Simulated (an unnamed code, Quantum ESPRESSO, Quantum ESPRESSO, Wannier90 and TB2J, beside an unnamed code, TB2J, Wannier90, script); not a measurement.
# MnS: exchange couplings from Wannier functions

Aim: the exchange couplings of MnS from a Wannier model by TB2J, checked against a sum over the plane-wave states themselves.

Method: PBE with U = 4 eV on Mn, plane waves, collinear spins, in Quantum ESPRESSO, Wannier90 and TB2J, beside the unnamed code.

This account leaves out most program logs.

The database entry behind the starting cell differs from later determinations by our own check (about 0.3 % short against later determinations), so it need not match the best structure at ambient conditions.

In doubt: warnings of the run leave room for a lower electronic state (step 8), so energies may not be the lowest and differences between runs may mislead.

## Step 1: Starting point

Symmetry: P6_3mc, No. 186, hexagonal system. Conventional cell: a = 3.976 Å, b = 3.976 Å, c = 6.432 Å, α = 90.00°, β = 90.00°, γ = 120.00°. Nearest to Mn lie 4 S at 2.41 to 2.48 Å. Nearest to S lie 4 Mn at 2.41 to 2.48 Å. Farther neighbours and most contacts between anions are not listed.

The cell is taken from the Crystallography Open Database. 

## Step 2: Self-consistent run

Isotropic couplings come from the two spin channels of a collinear state, so this run has no spin–orbit coupling. It also sets the energy scale for the windows.

Starting order: parallel moments.

Input file scf.in:

```
&control
  calculation = 'scf', prefix = 'w', outdir = './tmp', pseudo_dir = './pseudo'
/
&system
  ibrav = 0, nat = 4, ntyp = 2
  ecutwfc = 82
  occupations = 'smearing', smearing = 'fd', degauss = 0.003675
  nbnd = 31
  nspin = 2
  starting_magnetization(1) = 0.450
/
&electrons
  conv_thr = 1e-09, mixing_beta = 0.4, mixing_mode = 'plain', electron_maxstep = 100
/
CELL_PARAMETERS angstrom
 3.97600000 0.00000000 0.00000000
 -1.98800000 3.44331701 0.00000000
 0.00000000 0.00000000 6.43200000
ATOMIC_SPECIES
 Mn 1.0 Mn.upf
 S 1.0 S.upf
ATOMIC_POSITIONS crystal
 Mn 0.33333333 0.66666667 0.00000000
 Mn 0.66666667 0.33333333 0.50000000
 S 0.33333333 0.66666667 0.38500000
 S 0.66666667 0.33333333 0.88500000
K_POINTS automatic
 6 6 4 0 0 0
HUBBARD ortho-atomic
 U Mn-3d 4.0
```

Command:

```sh
> OMP_NUM_THREADS=1 mpirun -n 2 pw.x -nk 2 -in scf.in > scf.out
```

This step gave:

- Fermi energy: 7.879 eV
- magnetization: 10 μB
- absolute magnetization: 10 μB

Spin moment in the sphere by atom:

```
atom  spin moment in the sphere (μB)
 Mn1                            4.35
 Mn2                            4.35
  S3                            0.05
  S4                            0.05
```

The run ends ferromagnetic, in the typed pattern.

## Step 3: Non-self-consistent run

This interface needs every point of a uniform mesh, without symmetry, and many empty states for the outer window.

Input file nscf.in:

```
&control
  calculation = 'nscf', prefix = 'w', outdir = './tmp', pseudo_dir = './pseudo', verbosity = 'low'
/
&system
  ibrav = 0, nat = 4, ntyp = 2
  ecutwfc = 82
  occupations = 'smearing', smearing = 'fd', degauss = 0.003675
  nbnd = 40
  nspin = 2
  starting_magnetization(1) = 0.450
  nosym = .true., noinv = .true.
/
&electrons
  conv_thr = 1e-09, mixing_beta = 0.4, mixing_mode = 'plain', electron_maxstep = 100, diago_full_acc = .true.
/
CELL_PARAMETERS angstrom
 3.97600000 0.00000000 0.00000000
 -1.98800000 3.44331701 0.00000000
 0.00000000 0.00000000 6.43200000
ATOMIC_SPECIES
 Mn 1.0 Mn.upf
 S 1.0 S.upf
ATOMIC_POSITIONS crystal
 Mn 0.33333333 0.66666667 0.00000000
 Mn 0.66666667 0.33333333 0.50000000
 S 0.33333333 0.66666667 0.38500000
 S 0.66666667 0.33333333 0.88500000
K_POINTS crystal
48
 0.0000000000 0.0000000000 0.0000000000 0.02083333
 0.0000000000 0.0000000000 0.3333333333 0.02083333
 0.0000000000 0.0000000000 0.6666666667 0.02083333
 ... (the rest of the uniform mesh)
HUBBARD ortho-atomic
 U Mn-3d 4.0
```

Command:

```sh
> OMP_NUM_THREADS=1 mpirun -n 2 pw.x -nk 2 -in nscf.in > nscf.out
```

## Step 4: The interface to Wannier90, spin up

Overlaps and projections are written for Wannier90; the same call with spin_component = 'down' serves the other channel.

Input file pw2wan.in:

```
&inputpp
  outdir = './tmp', prefix = 'w', seedname = 'w_up'
  write_mmn = .true., write_amn = .true., spin_component = 'up'
/
```

Command:

```sh
> OMP_NUM_THREADS=1 mpirun -n 2 pw2wannier90.x -in pw2wan.in > pw2wannier90_up.out
```

## Step 5: Wannier90, spin up

The subspace is chosen for smoothness across the zone with the frozen states kept; with no localisation steps the functions are the projections of the trial orbitals on that subspace.

Input file w_up.win:

```
num_wann = 20
num_bands = 32
exclude_bands = 1-8
dis_win_max = 19.14
dis_froz_max = 10.0
dis_num_iter = 200
dis_conv_tol = 1e-7
dis_mix_ratio = 0.8
num_iter = 0
conv_tol = 1e-6
conv_window = 4
num_print_cycles = 50
guiding_centres = true
write_hr = true
write_xyz = true
begin projections
f=0.333333,0.666667,0.000000:s;d
f=0.666667,0.333333,0.500000:s;d
f=0.333333,0.666667,0.385000:s;p
f=0.666667,0.333333,0.885000:s;p
end projections
begin unit_cell_cart
ang
 3.97600000 0.00000000 0.00000000
 -1.98800000 3.44331701 0.00000000
 0.00000000 0.00000000 6.43200000
end unit_cell_cart
begin atoms_frac
Mn 0.33333333 0.66666667 0.00000000
Mn 0.66666667 0.33333333 0.50000000
S 0.33333333 0.66666667 0.38500000
S 0.66666667 0.33333333 0.88500000
end atoms_frac
mp_grid = 4 4 3
begin kpoints
 0.0000000000 0.0000000000 0.0000000000
 0.0000000000 0.0000000000 0.3333333333
 0.0000000000 0.0000000000 0.6666666667
 ... (the rest of the uniform mesh)
end kpoints
```

Command:

```sh
> OMP_NUM_THREADS=1 mpirun -n 2 wannier90.x w_up > wannier90_up.out
```

Wannier90's subspace iteration was stopped at its cap, which is common practice; the check of the interpolation is the first test of the model.

Read from the output:

- gauge-invariant spread: 19.00 Å²
- diagonal spread: 0.05468 Å²
- off-diagonal spread: 6.449 Å²
- total spread: 25.51 Å²

Interpolated by postw90 (geninterp) along a path through the zone, the model misses the run's bands near the Fermi energy by 34 meV r.m.s. (190 meV at most).

## Step 6: Wannier90, spin down

w_dn.win is the same file as w_up.win; the overlaps are those of the other spin channel.

Command:

```sh
> OMP_NUM_THREADS=1 mpirun -n 2 wannier90.x w_dn > wannier90_dn.out
```

Wannier90's subspace iteration was stopped at its cap, which is common practice; the check of the interpolation is the first test of the model.

This step gave:

```
gauge-invariant spread : 22.28 Å²
diagonal spread        : 0.1026 Å²
off-diagonal spread    : 9.604 Å²
total spread           : 31.99 Å²
```

Interpolated by postw90 (geninterp) along a path through the zone, the model misses the run's bands near the Fermi energy by 19 meV r.m.s. (57 meV at most).

## Step 7: Couplings by TB2J, mesh 7×7×5

TB2J builds Green's functions from the two spin models and rotates the on-site exchange splitting of each magnetic atom.

Command:

```sh
> OMP_NUM_THREADS=1 wann2J.py --posfile POSCAR --efermi 7.8788 --kmesh 7 7 5 --elements Mn --prefix_up w_up --prefix_down w_dn --emin -15.3 --nz 60 --rcut 8 --np 1 --output_path TB2J_results > tb2j.out
```

exchange.out, its first lines:

```text
==========================================================================================
Information:
Exchange parameters generated by TB2J 0.9.22
 Input from collinear Wannier90 data.
 Tight binding data from ./.
 Prefix of wannier function files:w_up and w_dn.
Warning: Please check if the noise level of Wannier function Hamiltonian to make sure it is much smaller than the exchange values.

Wannier90 WS interpolation: global ndegen Wigner-Seitz weights (scheme 1).

==========================================================================================
Cell (Angstrom):
3.97600000  0.00000000  0.00000000
-1.98800000  3.44331701  0.00000000
0.00000000  0.00000000  6.43200000

==========================================================================================
Atoms:
(Note: charge and magmoms only count the wannier functions.)
Atom number        x             y             z       w_charge  w_magmom
Mn1            -0.00000000    2.29554467    0.00000000    5.8493    4.7179
Mn2             1.98800000    1.14777234    3.21600000    5.8488    4.7184
S1             -0.00000000    2.29554467    2.47632000    7.1511    0.2817
S2              1.98800000    1.14777234    5.69232000    7.1508    0.2819
Total                                                    26.0000   10.0000

==========================================================================================
Orbitals used in decomposition:
The name of the orbitals for the decomposition:
Mn1 : ['orb_1', 'orb_2', 'orb_3', 'orb_4', 'orb_5', 'orb_6']
Mn2 : ['orb_1', 'orb_2', 'orb_3', 'orb_4', 'orb_5', 'orb_6']

==========================================================================================
Exchange:
    i      j          R        J_iso(meV)          vector          distance(A)
----------------------------------------------------------------------------------------
   Mn2   Mn1   (  0,  -1,   0) -3.6607   (-0.000, -2.296, -3.216)  3.951
J_iso: -3.6607
Combined J tensor (meV) [J = Jiso*I + DMI_antisymmetric + Jani_symmetric]:
[[-3.661  0.     0.   ]
 [ 0.    -3.661  0.   ]
 [ 0.     0.    -3.661]]
----------------------------------------------------------------------------------------
   Mn2   Mn1   (  0,  -1,   1) -3.6137   (-0.000, -2.296,  3.216)  3.951
J_iso: -3.6137
Combined J tensor (meV) [J = Jiso*I + DMI_antisymmetric + Jani_symmetric]:
[[-3.614  0.     0.   ]
 [ 0.    -3.614  0.   ]
 [ 0.     0.    -3.614]]
----------------------------------------------------------------------------------------
   Mn1   Mn2   (  0,   1,  -1) -3.6137   ( 0.000,  2.296, -3.216)  3.951
J_iso: -3.6137
Combined J tensor (meV) [J = Jiso*I + DMI_antisymmetric + Jani_symmetric]:
[[-3.614  0.     0.   ]
 [ 0.    -3.614  0.   ]
 [ 0.     0.    -3.614]]
----------------------------------------------------------------------------------------
   Mn1   Mn2   (  0,   1,   0) -3.6607   ( 0.000,  2.296,  3.216)  3.951
J_iso: -3.6607
Combined J tensor (meV) [J = Jiso*I + DMI_antisymmetric + Jani_symmetric]:
```

## Step 8: The force theorem without a model

The same theorem can be summed over the plane-wave states with the whole exchange field, which needs no model and serves as the reference.

Input file input.yaml:

```yaml
crystal:
  lattice:
    - [3.976, 0.0, 0.0]
    - [-1.988, 3.4433170054, 0.0]
    - [0.0, 0.0, 6.432]
  atoms:
    - { symbol: Mn, position: [0.3333333333, 0.6666666667, 0.0], spin: 4.5 }
    - { symbol: Mn, position: [0.6666666667, 0.3333333333, 0.5], spin: 4.5 }
    - { symbol: S, position: [0.3333333333, 0.6666666667, 0.385] }
    - { symbol: S, position: [0.6666666667, 0.3333333333, 0.885] }
magnetization:
  spin_polarized: true
kpoints:
  mp_grid: { grid: [6, 6, 4] }
scf:
  occupations: { method: fermi_dirac, width: 0.1 }
  max_iter: 120
hamiltonian:
  xc: pbe
  hubbard: { sites: [{ species: Mn, l: d, u_eff: 4.0 }] }
output:
  eigenstates:
    nscf_kmesh: { grid: [8, 8, 4] }
    top_band: c63
    exchange_couplings: { magnetic: [{ species: Mn }], moments: rigid }
```

Command:

```sh
> dft run input.yaml --threads 2 --pin off --max-ram 5120MiB --backend cpu --events-out ev --progress --plain --runs-dir out
```

Elapsed: 41 s, on 2 threads; peak memory 0.57 GiB.

Both sets by shell (meV; means, or a range where the pairs of a shell differ clearly):

```
 pair  distance (Å)  pairs     TB2J  without a model
Mn-Mn         3.951     12    -3.64            -5.06
Mn-Mn         3.976     12    -6.64            -7.31
Mn-Mn         5.605     12   0.0482            0.103
Mn-Mn         6.432      4   0.0222           -0.136
Mn-Mn         6.872     24   0.0784           0.0729
Mn-Mn         6.887     12    0.106            0.118
Mn-Mn         7.562     24  -0.0260          -0.0784
```

## Step 9: Summary of results

```
J of Mn-Mn at 3.976 Å, TB2J (E = −Σ J e·e, ordered pairs) : -6.64 meV
J of Mn-Mn at 3.976 Å, without a model                    : -7.31 meV
r.m.s. difference over the listed pairs                   : 18 % of the reference
```

What this shows: For the strongest shell of the reference, Mn-Mn at 3.976 Å, TB2J gives -6.64 meV and the sum without a model -7.31 meV; over all listed pairs the two differ by 18 % of the reference (r.m.s.). That is under the 25 % taken as the bar, though single shells miss by more. TB2J takes the on-site part of the exchange splitting and leaves out spin-dependent hoppings, so its couplings hang on the Wannier functions. The reference is free of that choice, but its convergence in the mesh wasn't tested. Potentials (norm-conserving and PAW), meshes and smearings (0.05 and 0.1 eV) differ too, and the largest site moments are 4.35 and 4.34 μB. Summed over the listed shells with the signs of this state, the reference couplings are negative, so they speak against it. Both rotate rigid moments at a frozen potential, which can miss size and sign. The typed state was kept; it was not shown to be the lowest, and a real sample may order otherwise.

[Logs and program files are shortened in this print: banners, set-up blocks, solver, clock and traceback lines can be left out without a mark of their own.]

[Logs are printed without paths, hosts, clocks, repeated set-up lines and the standing remarks that a program may print on its own settings, such as how far it seeks lower states.]

[Hosts, paths, dates, database ids (printed as entryN), source tags and the programs' standing remarks are cut or masked in the printed files.]

[Where a cell is said to come from a database of computed structures, the database is the Materials Project.]

[Lattice constants of own cells that a recipe calls measured were typed without a cited source.]

[This study's Quantum ESPRESSO runs used version 7.5.]
